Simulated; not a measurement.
# Computing U for Eu in EuZnGe

Wanted: U for Eu in EuZnGe without fitting to experiment, with its cost and its spread between recipes.

Calculated with an electronic-structure code; functionals named at each step; plane waves, U on orthogonalised atomic orbitals unless named otherwise, collinear spin, no spin–orbit coupling.

## Step 1: The structure

It takes space group P6_3/mmc (No. 194, hexagonal). Conventional cell: a = 4.280 Å, b = 4.280 Å, c = 8.662 Å, α = 90.00°, β = 90.00°, γ = 120.00°. Nearest to Eu lie 6 Zn at 3.29 Å and 6 Ge at 3.29 Å. Nearest to Zn lie 3 Ge at 2.47 Å and 6 Eu at 3.29 Å. Nearest to Ge lie 3 Zn at 2.47 Å and 6 Eu at 3.29 Å. Farther neighbours are not listed.

The cell comes from a database of computed structures, and need not be the one that the compound takes in experiment.

## Step 2: The magnetic state

The response depends on the magnetic state, so a state is chosen first, with a typed U.

2 starts were run under PBE with U = 6.12 eV on Eu f, ortho-atomic projectors; the lowest per atom is taken, and its run is shown. Energies are taken at zero occupation width.

The input, input.yaml:

```yaml
crystal:
  lattice:
    - [4.28010825, 0.0, 0.0]
    - [-2.140054125, 3.706682475, 0.0]
    - [0.0, 0.0, 8.66232078]
  atoms:
    - { symbol: Eu, position: [0.0, 0.0, 0.5], spin: 7.0 }
    - { symbol: Eu, position: [0.0, 0.0, 0.0], spin: 7.0 }
    - { symbol: Zn, position: [0.666666667, 0.333333333, 0.75] }
    - { symbol: Zn, position: [0.333333333, 0.666666667, 0.25] }
    - { symbol: Ge, position: [0.666666667, 0.333333333, 0.25] }
    - { symbol: Ge, position: [0.333333333, 0.666666667, 0.75] }
magnetization:
  spin_polarized: true
kpoints:
  mp_grid: { grid: [8, 8, 4] }
hamiltonian:
  xc: pbe
  hubbard:
    sites: [{ species: Eu, l: f, u_eff: 6.12 }]
    projectors: ortho-atomic
scf:
  occupations: { method: fermi_dirac, width: 0.1 }
output:
  eigenvalues: true
```

Started as:

```bash
> dft run input.yaml --threads 4 --pin off --max-ram 14336MiB --backend cpu --events-out ev --progress --plain --runs-dir out
```

Numbers of over 12 decimals in the logs are rounded to 6 here.

Log:

```text
Engine: dft, aarch64-unknown-linux-gnu
Pseudopotentials: kind: paw
Pseudopotential: Eu, paw, valence charge 17, recommended cutoff 420 eV (normal), Eu.paw
Pseudopotential: Zn, paw, valence charge 12, recommended cutoff 420 eV (normal), Zn.paw
Pseudopotential: Ge, paw, valence charge 14, recommended cutoff 420 eV (normal), Ge.paw
Functional definition: PBE
  parameter kappa = 0.804
  parameter beta = 0.066725
  exchange = pbe_x(kappa = kappa, mu = beta*pi^2/3)
  correlation = pbe_c(beta = beta)
Crystal: 6 atoms, lattice volume = 137.428 Å³
Basis set: ecut = 420 eV, 2663 PW (Γ)
Bands: 61, of which v1, the nominal top of the filled ones, is band 43 counted from 1 (42 counted from 0)
Symmetry: 24 space group operations
Space group: P63/mmc (ITA 194), of the structure as read, at distance tolerance 5.2e-5 Å
Magnetic group: BNS 194.263 (UNI 1493), of the structure as read, at distance tolerance 5.2e-5 Å
k-points: 30 of 256
Non-local potential: Eu, projectors of the file, l = 0: 3, l = 1: 2, l = 2: 2, l = 3: 3
Non-local potential: Zn, projectors of the file, l = 0: 2, l = 1: 2, l = 2: 3, l = 3: 1
Non-local potential: Ge, projectors of the file, l = 0: 2, l = 1: 2, l = 2: 3, l = 3: 1
PAW form: soft (Blöchl's): semilocal exchange-correlation on the pseudo side does not see the compensation charge
PAW one-centre angular grid: Eu, 590 points (default); XC on 64 Gauss nodes
PAW one-centre angular grid: Zn, 590 points (default); XC on 64 Gauss nodes
PAW one-centre angular grid: Ge, 590 points (default); XC on 64 Gauss nodes
[...]
Magnetization: 14.1344 μB (50.0672 up, 35.9328 down)
Absolute magnetization: 14.4257 μB (∫|ρ↑−ρ↓|, with the PAW one-centre terms)
Spin contamination: 0.0714 ħ² per cell (⟨S²⟩ above its minimum at these occupations)
Per-site moments (μB) at R_I (Å): [(6.933070, 1.355374), (6.933070, 1.355374), (-0.000286011, 1.019338), (-0.000286011, 1.019338), (-0.040159, 1.019338), (-0.040159, 1.019338)]
Free energy (F): -32763.729485 eV
Harris-Foulkes:  -32763.729485 eV  (|F-HF|=3.79e-8)
Internal energy: -32763.673835 eV  (E = F + TS)
E sigma→0 (E₀):  -32763.701660 eV
Entropy (-TS):   -0.055650 eV (-9.275 meV/atom)
Fermi energy:    10.634268 eV
--- Per-component energies (eV) ---
  E_band       = -159.081894
  E_kinetic    = 1189.096329
  E_local      = -11771.989604  (includes V_loc(G=0)·N_el)
  E_nonlocal   = 3014.964191
  E_hartree    = 4975.276290
  E_xc         = -782.378442
  E_vxc        = -642.065428  (∫ρ·V_xc dr)
  E_hubbard    = 0.388858  (on-site DFT+U / exact-exchange correction)
  E_vhub       = -41.767757  (the Hubbard potential's part of the band-sum identity)
  E_paw        = -20469.220811  (= ΣΔE_a)
  E_vpaw       = -1857.862956  (= ΣTr[D̂ρ^β])
  E_aug_tail   = 0.000017  (compensation charges beyond the density's cutoff)
  E_ewald      = -8919.810663
  E_smearing   = -0.055650  (= −TS)
  E_closure    = 0.000000  (closes the sum)
  Σ components = -32763.729485   (vs F -32763.729485, Δ=0.00e0)
--- Band table (eV; the first three rows and the last of 60) ---
  k-point 0 ↑: bands = [... 39 lower, 8.9145, 8.9145, 8.9449, 8.9449, 8.9563, 8.9571, 10.1707, 10.1707, ... 14 higher]
  k-point 1 ↑: bands = [... 39 lower, 8.8787, 8.8787, 8.9311, 8.9311, 8.9564, 8.9570, 9.5807, 10.3205, ... 14 higher]
  k-point 2 ↑: bands = [... 39 lower, 8.9009, 8.9009, 8.9009, 8.9566, 8.9566, 8.9858, 8.9858, 10.7194, ... 14 higher]
  k-point 29 ↓: bands = [... 39 lower, 14.6951, 15.3242, 15.3242, 15.9599, 15.9599, 16.0646, 16.0646, 17.0471, ... 14 higher]
Occupation matrices written to <dir>
[key lines of the parts left out:]
SCF converged after 17 iterations (8 of them in the search for the orbital order of the open f shells)
```

It took 31 s on 4 threads of Arm Neoverse V1, shared host; peak memory 0.82 GiB.

```csv
start,atoms,final state,energy (meV an atom)
parallel ++,6,ferromagnetic,0.0
compensated +−,6,antiferromagnetic,1.0
```

Spin moment in the sphere by atom:

```csv
atom,spin moment in the sphere (μB)
Eu1,6.93
Eu2,6.93
Zn3,0.00
Zn4,0.00
Ge5,-0.04
Ge6,-0.04
```

Spin density of the compensated +− start:

Spin density in the ac plane at fractional y = 0.333, with atoms of Zn and Ge within 0.2 Å of it.

Values in units of 1e-2 e/Å³, 24 rows by 14 columns, each cell a mean:
```
-1.8 -2.6 -3.2 -2.7 -1.9 -1.2 -0.9 -0.7 -0.6 -0.6 -0.6 -0.7 -0.9 -1.1
-1.3 -1.7 -1.9 -1.7 -1.3 -1.0 -0.8 -0.6 -0.6 -0.5 -0.6 -0.6 -0.7 -0.9
-0.8 -1.0 -1.1 -1.0 -0.8 -0.7 -0.6 -0.5 -0.4 -0.4 -0.4 -0.5 -0.5 -0.6
-0.4 -0.5 -0.5 -0.5 -0.4 -0.4 -0.3 -0.3 -0.2 -0.2 -0.2 -0.3 -0.3 -0.4
-0.2 -0.2 -0.2 -0.2 -0.2 -0.2 -0.2 -0.1 -0.1  0.0  0.0 -0.1 -0.2 -0.2
 0.0  0.0  0.0  0.0  0.0  0.0  0.0  0.0  0.0  0.0  0.0  0.0  0.0  0.0
 0.1  0.1  0.1  0.1  0.1  0.1  0.1  0.1  0.0  0.1  0.0  0.1  0.1  0.1
 0.3  0.3  0.4  0.3  0.3  0.3  0.3  0.2  0.1  0.1  0.1  0.2  0.2  0.3
 0.6  0.7  0.8  0.7  0.6  0.5  0.5  0.4  0.4  0.3  0.3  0.4  0.5  0.5
 1.0  1.3  1.5  1.4  1.1  0.8  0.7  0.6  0.5  0.5  0.5  0.6  0.6  0.8
 1.5  2.2  2.6  2.3  1.6  1.1  0.9  0.7  0.6  0.6  0.6  0.7  0.8  1.0
 1.9  2.9  3.6  3.1  2.1  1.3  1.0  0.7  0.6  0.6  0.6  0.7  0.9  1.2
 1.8  2.5  3.1  2.7  1.9  1.2  0.9  0.7  0.6  0.5  0.6  0.6  0.8  1.1
 1.3  1.6  1.9  1.7  1.3  1.0  0.7  0.5  0.4  0.3  0.4  0.5  0.7  0.9
 0.8  1.0  1.1  1.0  0.8  0.6  0.4  0.2  0.0 -0.1  0.0  0.1  0.4  0.6
 0.4  0.6  0.6  0.6  0.5  0.3  0.1 -0.2 -0.5 -0.7 -0.6 -0.3  0.0  0.3
 0.2  0.3  0.3  0.3  0.2  0.1 -0.1 -0.4 -0.5 -0.3 -0.4 -0.5 -0.2  0.0
 0.0  0.1  0.1  0.1  0.0  0.0  0.0 -0.1  0.0  0.2  0.0 -0.1 -0.1  0.0
-0.1 -0.2 -0.2 -0.2 -0.1  0.0  0.1  0.3  0.2 -0.1  0.1  0.3  0.2  0.0
-0.3 -0.4 -0.5 -0.4 -0.4 -0.2  0.0  0.4  0.6  0.7  0.7  0.5  0.1 -0.1
-0.6 -0.8 -0.8 -0.8 -0.7 -0.5 -0.3  0.0  0.2  0.4  0.3  0.1 -0.2 -0.4
-1.0 -1.3 -1.5 -1.4 -1.1 -0.8 -0.6 -0.4 -0.3 -0.2 -0.2 -0.3 -0.5 -0.7
-1.5 -2.1 -2.5 -2.2 -1.6 -1.1 -0.8 -0.6 -0.5 -0.5 -0.5 -0.6 -0.8 -1.0
-1.9 -2.9 -3.6 -3.1 -2.1 -1.3 -0.9 -0.7 -0.6 -0.6 -0.6 -0.7 -0.9 -1.2
```
Columns run along a (4.3 Å), rows up along c (8.7 Å). Atoms in or near the plane, at fractional coordinates: Zn at (0.67, 0.75), Ge at (0.67, 0.25).

## Step 3: PBE

A run without U, to see what the plain functional makes of this start.

Edit input.yaml of step 2 so:

```diff
@@ -6,4 +6,4 @@
   atoms:
-    - { symbol: Eu, position: [0.0, 0.0, 0.5], spin: 7.0 }
-    - { symbol: Eu, position: [0.0, 0.0, 0.0], spin: 7.0 }
+    - { symbol: Eu, position: [0.0, 0.0, 0.5], spin: 7.6 }
+    - { symbol: Eu, position: [0.0, 0.0, 0.0], spin: 7.6 }
     - { symbol: Zn, position: [0.666666667, 0.333333333, 0.75] }
@@ -15,8 +15,5 @@
 kpoints:
-  mp_grid: { grid: [8, 8, 4] }
+  mp_grid: { grid: [9, 9, 4] }
 hamiltonian:
   xc: pbe
-  hubbard:
-    sites: [{ species: Eu, l: f, u_eff: 6.12 }]
-    projectors: ortho-atomic
 scf:
```

Log:

```text
Warning: where an SCF of this run starts from atoms to list the orders of its open shells, Eu (sites 0, 1, from 0) starts with 6.32 μB on its 4f shell and 0.68 μB on its 5d shell, in the place of the 7.60 μB that the deck gives it: its open shells can hold no more by Hund's first rule. To start from spheres of the given moment, type scf.initial_density.shell_occupations: []
[...]
Crystal: 6 atoms, lattice volume = 137.428 Å³
Basis set: ecut = 420 eV, 2663 PW (Γ)
Bands: 61, of which v1, the nominal top of the filled ones, is band 43 counted from 1 (42 counted from 0)
Symmetry: 24 space group operations
[...]
k-points: 36 of 324
[...]
Starting moments: Σ|m| = 15.2 μB on 2 of 6 sites
[...]
SCF iter   1: F=—  HF=-32764.078721 eV  |F-HF|=—  |Δ(HF+E_count)|=         —  Δρ=3.67e-2 (↑3.67e-2 ↓2.77e-2)  dr2=3.26e0  dr2_m=6.04e-1  M=13.833 μB ∫|m|=14.027 μB  β_m=0.30  ethr=3.10e-3  ⟨swp⟩=6.0  Hψ=17355  notcnv=0
[...]
SCF iter  13: F=-32764.624321 eV  HF=-32764.624321 eV  |F-HF|=3.33e-8  |Δ(HF+E_count)|=   2.16e-9  Δρ=4.40e-6 (↑4.40e-6 ↓6.73e-7)  dr2=3.00e-8  dr2_m=5.91e-9  M=14.026 μB ∫|m|=14.335 μB  ethr=4.67e-11  ⟨swp⟩=8.3  Hψ=16074  notcnv=0
SCF 1 converged in 13 iterations: F = -32764.624321 eV  dr2 = 3.00e-8
[...]
SCF converged after 13 iterations
Magnetization: 14.0260 μB (50.0130 up, 35.9870 down)
Absolute magnetization: 14.3395 μB (∫|ρ↑−ρ↓|, with the PAW one-centre terms)
[...]
Per-site moments (μB) at R_I (Å): [(6.756704, 1.355374), (6.756704, 1.355374), (0.014280, 1.019338), (0.014280, 1.019338), (-0.046055, 1.019338), (-0.046055, 1.019338)]
Free energy (F): -32764.624321 eV
[...]
Internal energy: -32764.420231 eV  (E = F + TS)
E sigma→0 (E₀):  -32764.522276 eV
Entropy (-TS):   -0.204090 eV (-34.015 meV/atom)
Fermi energy:    10.793546 eV
[...]
--- Band table (eV; the first three rows and the last of 72) ---
  k-point 0 ↑: bands = [... 39 lower, 10.3327, 10.3351, 10.3721, 10.3721, 10.4074, 10.4074, 10.4265, 10.4271, ... 14 higher]
  k-point 1 ↑: bands = [... 39 lower, 10.3406, 10.3406, 10.3906, 10.3906, 10.4158, 10.4265, 10.4270, 10.5056, ... 14 higher]
  k-point 2 ↑: bands = [... 39 lower, 10.3585, 10.3629, 10.3629, 10.3629, 10.3629, 10.4267, 10.4267, 10.8547, ... 14 higher]
  k-point 35 ↓: bands = [... 39 lower, 14.4955, 14.5374, 14.5374, 14.7662, 14.7662, 14.9502, 14.9502, 14.9781, ... 14 higher]
```

Wall time 17 s (4 threads); peak memory 0.82 GiB; 64 s of CPU time.

This step gave:

- magnetization: 14.03 μB
- final state: ferromagnetic
- largest moment: 6.757 μB

## Step 4: PBE, one cell

The cheapest recipe shifts the site in the one cell.

Edit input.yaml of step 3 so:

```diff
@@ -15,5 +15,8 @@
 kpoints:
-  mp_grid: { grid: [9, 9, 4] }
+  mp_grid: { grid: [8, 8, 4] }
 hamiltonian:
   xc: pbe
+  hubbard:
+    sites: [{ species: Eu, l: f, u_eff: linear-response }]
+    projectors: ortho-atomic
 scf:
```

Log:

```text
[...]
davidson cushion auto → off  (block headroom 10 ≥ Hubbard manifold empty extent 8; pin scf.eigensolver.cushion to override)
LR-U cycle 1: input U_eff = [0.000, 0.000] eV
Crystal: 6 atoms, lattice volume = 137.428 Å³
Basis set: ecut = 420 eV, 2663 PW (Γ)
Bands: 61, of which v1, the nominal top of the filled ones, is band 43 counted from 1 (42 counted from 0)
Symmetry: 24 space group operations
[...]
k-points: 30 of 256
[...]
Starting moments: Σ|m| = 15.2 μB on 2 of 6 sites
[...]
iter 1 solved again at ethr=1.01e-2 eV; its pass at ethr=1.00e-1 eV (dr2=8.65e0 eV) is discarded
[...]
SCF iter   6: F=—  HF=-32763.493695 eV  |F-HF|=—  |Δ(HF+E_count)|=    1.21e0  Δρ=5.82e-3 (↑5.82e-3 ↓3.32e-3)  dr2=3.05e-2  dr2_m=1.95e-2  M=13.968 μB ∫|m|=14.239 μB  β_m=0.30  ethr=3.00e-5  ⟨swp⟩=3.7  Hψ=15840  notcnv=0  defer=2
eigensolver tolerance schedule calibrated: the retry pair's looser diagonalisation under-reported the residual by θ = 0.15 (0.13/decade); ethr = c·dr2/N_el runs at the constant in force after the calibration composes with the one it found (an armed cap, an earlier calibration), c = 5.9e-2
SCF iter   7: F=—  HF=-32764.129684 eV  |F-HF|=—  |Δ(HF+E_count)|=   6.36e-1  Δρ=2.81e-3 (↑2.24e-3 ↓2.81e-3)  dr2=1.72e-2  dr2_m=3.02e-3  M=14.012 μB ∫|m|=14.298 μB  β_m=1.00  ethr=2.10e-5  ⟨swp⟩=3.7  Hψ=8025  notcnv=0  defer=4
[...]
SCF iter  12: F=—  HF=-32764.609909 eV  |F-HF|=—  |Δ(HF+E_count)|=   1.20e-2  Δρ=1.75e-4 (↑1.64e-4 ↓1.75e-4)  dr2=9.20e-6  dr2_m=3.35e-5  M=14.026 μB ∫|m|=14.332 μB  β_m=0.30  ethr=1.08e-7  ⟨swp⟩=3.5  Hψ=8410  notcnv=0
[...]
spin-set hold released at iteration 12 (settled: charge residual and site-moment steps within their bounds): the magnetisation degrees of freedom join the quasi-Newton model from the next iteration; the mixer history was flushed
SCF iter  13: F=—  HF=-32764.615954 eV  |F-HF|=—  |Δ(HF+E_count)|=   6.04e-3  Δρ=1.92e-4 (↑1.73e-4 ↓1.92e-4)  dr2=6.10e-6  dr2_m=4.04e-5  M=14.027 μB ∫|m|=14.333 μB  β_m=0.65  ethr=6.33e-9  ⟨swp⟩=4.5  Hψ=8855  notcnv=0
[...]
SCF iter  23: F=-32764.622146 eV  HF=-32764.622146 eV  |F-HF|=7.28e-12  |Δ(HF+E_count)|=  6.55e-11  Δρ=5.80e-8 (↑5.80e-8 ↓5.28e-8)  dr2=5.87e-12  dr2_m=1.38e-12  M=14.028 μB ∫|m|=14.336 μB  ethr=1.00e-12  ⟨swp⟩=3.4  Hψ=6713  notcnv=0
SCF 1 converged in 23 iterations: F = -32764.622146 eV  dr2 = 5.87e-12
[...]
Symmetry: 12 space group operations
k-points: 35 of 256
[...]
Starting moments: Σ|m| = 15.2 μB on 2 of 6 sites; this step starts from the density that it was given
[...]
SCF 2 converged in 16 iterations: F = -32764.537959 eV  dr2 = 1.44e-12
LR-U cycle 1: largest |computed − input| of the U and V asked for = 6.5238 eV
LR-U result after 1 cycle(s), on one cell, whose images are shifted too, at d_alpha = 0.0125 eV:
  orbit [0, 1]: n₀ = 6.7358, χ₀ = -1.0949 eV⁻¹, χ = -0.1327 eV⁻¹, U = 6.524 eV (written back: yes)
Signs of the perturbation — each orbit's converged response is one sign's alone; on orbit [0, 1], the minus sign is not solved: the plus sign's trace and free energy read its response alike
[...]
SCF 3 converged in 16 iterations: F = -32763.704650 eV  dr2 = 9.43e-8
SCF converged after 16 iterations
Magnetization: 14.1357 μB (50.0679 up, 35.9321 down)
Absolute magnetization: 14.4248 μB (∫|ρ↑−ρ↓|, with the PAW one-centre terms)
[...]
Per-site moments (μB) at R_I (Å): [(6.936858, 1.355374), (6.936858, 1.355374), (-0.000610919, 1.019338), (-0.000610919, 1.019338), (-0.039777, 1.019338), (-0.039777, 1.019338)]
Free energy (F): -32763.704650 eV
[...]
Internal energy: -32763.649497 eV  (E = F + TS)
E sigma→0 (E₀):  -32763.677073 eV
Entropy (-TS):   -0.055153 eV (-9.192 meV/atom)
Fermi energy:    10.633000 eV
[...]
--- Band table (eV; the first three rows and the last of 60) ---
  k-point 0 ↑: bands = [... 39 lower, 8.7523, 8.7523, 8.7828, 8.7828, 8.7952, 8.7959, 10.1714, 10.1714, ... 14 higher]
  k-point 1 ↑: bands = [... 39 lower, 8.7193, 8.7193, 8.7697, 8.7697, 8.7952, 8.7958, 9.5422, 10.3180, ... 14 higher]
  k-point 2 ↑: bands = [... 39 lower, 8.7402, 8.7402, 8.7402, 8.7955, 8.7955, 8.8487, 8.8487, 10.7129, ... 14 higher]
  k-point 29 ↓: bands = [... 39 lower, 14.7009, 15.3312, 15.3312, 15.9679, 15.9679, 16.0741, 16.0741, 17.0560, ... 14 higher]
Occupation matrices written to <dir>
```

Run time: 58 s. Hardware: 4 threads; peak memory 1.1 GiB.

The response of each shell:

```csv
site,electrons,χ₀ (1/eV),χ (1/eV),U (eV)
Eu1 and 1 alike,6.736,-1.095,-0.1327,6.52
```

For Eu1 the on-site elements alone give 1/χ₀ − 1/χ = 6.62 eV, the inverses of the full matrices 6.42 eV, and the program reports 6.52 eV, after an interpolation towards a dense mesh that it makes on unshifted meshes and on single cells of several shells. The state, moments and gap printed next belong to the closing SCF at this U.

This step gave:

| Property | Result |
| --- | --- |
| magnetization | 14.14 μB |
| final state | ferromagnetic |
| largest moment | 6.937 μB |

U on Eu is 6.52 eV. All images of the site are shifted together here, so the value is not converged.

## Step 5: PBE, q-mesh 2×2×1

A mesh of wavevectors stands for a supercell in which the shifted site is farther from its images.

Edit input.yaml of step 4 so:

```diff
@@ -21,2 +21,3 @@
     projectors: ortho-atomic
+    lr: { qmesh: [2, 2, 1] }
 scf:
```

Log:

```text
[...]
LR-U cycle 1: input U_eff = [0.000, 0.000] eV
Crystal: 6 atoms, lattice volume = 137.428 Å³
Basis set: ecut = 420 eV, 2663 PW (Γ)
Bands: 61, of which v1, the nominal top of the filled ones, is band 43 counted from 1 (42 counted from 0)
Symmetry: 24 space group operations
[...]
k-points: 30 of 256
[...]
Starting moments: Σ|m| = 15.2 μB on 2 of 6 sites
[...]
SCF iter  23: F=-32764.622146 eV  HF=-32764.622146 eV  |F-HF|=7.28e-12  |Δ(HF+E_count)|=  6.55e-11  Δρ=5.80e-8 (↑5.80e-8 ↓5.28e-8)  dr2=5.87e-12  dr2_m=1.38e-12  M=14.028 μB ∫|m|=14.336 μB  ethr=1.00e-12  ⟨swp⟩=3.4  Hψ=6713  notcnv=0
SCF 1 converged in 23 iterations: F = -32764.622146 eV  dr2 = 5.87e-12
[...]
LR-U reference ψ shed before the perturbed-orbit SCFs — 0.15 GiB of wavefunction and exchange-operator storage released
NSCF: frozen V_eff on 30 k-points
[...]
DFPT response loops at q = (0, -0.5, 0) (fractional): preconditioner auto → Kerker (q_TF=auto, 2.523 Å⁻¹) (partly filled bands, converged f_vac=0.000); β = 1.00, the filter's whole step (`scf.mixing.beta` (0.30) is not read by the response loops under this deck's `scf.mixing.preconditioner`; to damp them name `kerker` or `kerker_dos`, under which they read `scf.mixing.beta`, and type it under 1.00, their step now; both keys bind the ground state too); Broyden in place of MSR1
[...]
LR-U cycle 1: largest |computed − input| of the U and V asked for = 6.9060 eV
LR-U result after 1 cycle(s), on the 2×2×1 q mesh at shift [0, 0, 0]:
[...]
q = [0.0000, 0.0000, 0.0000], weight 0.2500: sites [0] shifted on 35 pairs of k-points with 61 bands, 11 passes, the loops' stops and last bands leave some 4.5e-5 eV⁻¹ in χ
[...]
SCF 2 converged in 17 iterations: F = -32763.682536 eV  dr2 = 3.02e-8
SCF converged after 17 iterations
Magnetization: 14.1369 μB (50.0684 up, 35.9316 down)
Absolute magnetization: 14.4241 μB (∫|ρ↑−ρ↓|, with the PAW one-centre terms)
[...]
Per-site moments (μB) at R_I (Å): [(6.940110, 1.355374), (6.940110, 1.355374), (-0.000880924, 1.019338), (-0.000880924, 1.019338), (-0.039460, 1.019338), (-0.039460, 1.019338)]
Free energy (F): -32763.682536 eV
[...]
Internal energy: -32763.627770 eV  (E = F + TS)
E sigma→0 (E₀):  -32763.655153 eV
Entropy (-TS):   -0.054766 eV (-9.128 meV/atom)
Fermi energy:    10.632065 eV
[...]
--- Band table (eV; the first three rows and the last of 60) ---
  k-point 0 ↑: bands = [... 39 lower, 8.5956, 8.5956, 8.6263, 8.6263, 8.6393, 8.6401, 10.1721, 10.1721, ... 14 higher]
  k-point 1 ↑: bands = [... 39 lower, 8.5649, 8.5649, 8.6137, 8.6137, 8.6394, 8.6399, 9.5123, 10.3161, ... 14 higher]
  k-point 2 ↑: bands = [... 39 lower, 8.5848, 8.5848, 8.5848, 8.6396, 8.6396, 8.7233, 8.7233, 10.7076, ... 14 higher]
  k-point 29 ↓: bands = [... 39 lower, 14.7060, 15.3373, 15.3373, 15.9748, 15.9748, 16.0823, 16.0823, 17.0635, ... 14 higher]
Occupation matrices written to <dir>
```

Elapsed: 3.7 min, on 4 threads; peak memory 2.5 GiB.

Site by site:

```csv
site,electrons,χ₀ (1/eV),χ (1/eV),U (eV)
Eu1 and 1 alike,6.736,-1.411,-0.1310,6.91
```

For Eu1 the on-site elements alone give 1/χ₀ − 1/χ = 6.92 eV, the inverses of the full matrices 6.85 eV, and the program reports 6.91 eV, after an interpolation towards a dense mesh that it makes on unshifted meshes and on single cells of several shells. The state, moments and gap printed next belong to the closing SCF at this U.

Read from the output:

```
magnetization  : 14.14 μB
final state    : ferromagnetic
largest moment : 6.94 μB
```

U on Eu is 6.91 eV here against 6.52 eV (+6 %) in the run that differs in the way the response is sampled alone (PBE, one cell), at 4.0 times its CPU time.

(Part 1 of 2 ends here.)

[Logs and program files are shortened in this print: banners, set-up blocks, solver, clock and traceback lines can be left out without a mark of their own.]

[Logs are printed without paths, hosts, clocks, repeated set-up lines and the standing remarks that a program may print on its own settings, such as how far it seeks lower states.]

[Hosts, paths, dates, database ids (printed as entryN), source tags and the programs' standing remarks are cut or masked in the printed files.]

[Where a cell is said to come from a database of computed structures, the database is the Materials Project.]
